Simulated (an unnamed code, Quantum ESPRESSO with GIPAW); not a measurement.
# BaH4I2O2: reducing one 1H shielding tensor by hand

A GIPAW calculation (PBEsol, plane-wave PAW, Quantum ESPRESSO with GIPAW in a patched development version; no macroscopic shape term) gives this shielding tensor, in ppm and Cartesian axes, for one H site of BaH4I2O2 (atom 15; bound to O; site symmetry 1):

```
     18.701        4.572        6.348
      6.395       15.661        7.460
      7.090        6.783       14.677
```

The cell is the C2/c form of a database entry, atoms relaxed, static and at 0 K, with no spin-orbit coupling beside its heavy atoms.

Shifts follow from reference lines fitted to measured solids with this functional and these files. 1H: δ = (29.71 − σ) / 1.204, zero at TMS, fitted to 11 measured values, from Ca(BH4)2, Ca(OH)2, CsH2PO4, LiBH4, LiH, MgH2, NaH, NaOH and NH4H2PO4, with a scatter of 0.61 ppm r.m.s., with σ taken with the shape term of a sphere (8.9 ppm here). Kinds of site that fitted badly were split off after the misses were seen, so the scatter is that of the points kept.

**Task.** Find the isotropic shielding, the principal values, span and skew, and the reduced anisotropy and asymmetry, and turn them into shifts.

1. The isotropic value is a third of the trace: (18.701 + 15.661 + 14.677) / 3 = 16.35 ppm.

2. Line positions depend to first order on the symmetric part alone, (σ + σᵀ)/2. The antisymmetric part, at most 0.91 ppm here, drops out. Less the isotropic value, the symmetric part is

```
      2.355        5.483        6.719
      5.483       -0.685        7.122
      6.719        7.122       -1.669
```

3. For this traceless matrix D, let p = tr(D²)/6 = 43.44 and q = det(D)/2 = 244.6. With φ = arccos(q / p^(3/2)) / 3 = 10.44°, the eigenvalues are 2√p cos(φ + 120°·m): 12.96, -4.41 and -8.55. So σ11 = 7.79, σ22 = 11.93 and σ33 = 29.31 ppm.

4. Span Ω = σ33 − σ11 = 21.52 ppm. Skew κ = 3(σ_iso − σ22)/Ω = 0.62.

5. In the Haeberlen order, zz is the value farthest from σ_iso (29.31), yy the nearest (11.93). The reduced anisotropy is σ_zz − σ_iso = 12.96 ppm and η = (σ_yy − σ_xx)/(σ_zz − σ_iso) = 0.32.

6. On the shift scale δ = (29.71 − σ − 8.93) / 1.204: δ_iso = 3.68 ppm, δ11 = 10.79, δ22 = 7.35, δ33 = -7.08 ppm. From the shielding alone, a static powder pattern of a rigid site has its edges at δ11 and δ33 and its peak at δ22; dipolar couplings among these abundant spins would blur it. The line's scatter, 0.61 ppm, is the least error to expect on δ_iso. The slope was fitted to isotropic values, so its use on principal values is an assumption. The sphere's term is a rough estimate taken as isotropic; its anisotropy can move the principal values by a few ppm, most in hexagonal and trigonal cells, where this build's susceptibility is unreliable.

Wall times in the study that this comes from, which may hold more runs than are used here (PBEsol, BaH4I2O2, 18 atoms, k-mesh 3×3×3, cutoff 55 Ry), all on 8 MPI ranks of Arm Neoverse V2, shared host:

| program | run | wall time |
| --- | --- | --- |
| Quantum ESPRESSO's pw.x | SCF | 1.9 min |
| Quantum ESPRESSO's gipaw.x | NMR shieldings | 10 min |

Each time is that of one step. Some steps read the files of earlier runs, which need not all be listed here.

[Banner, clock, file and message-heading lines were taken out of the pw.x and gipaw.x logs.]

[Logs are printed without paths, hosts, clocks, repeated set-up lines and the standing remarks that a program may print on its own settings, such as how far it seeks lower states.]

[Hosts, paths, dates, database ids (printed as entryN), source tags and the programs' standing remarks are cut or masked in the printed files.]

[This study's Quantum ESPRESSO runs used a patched development version (8.0dev).]
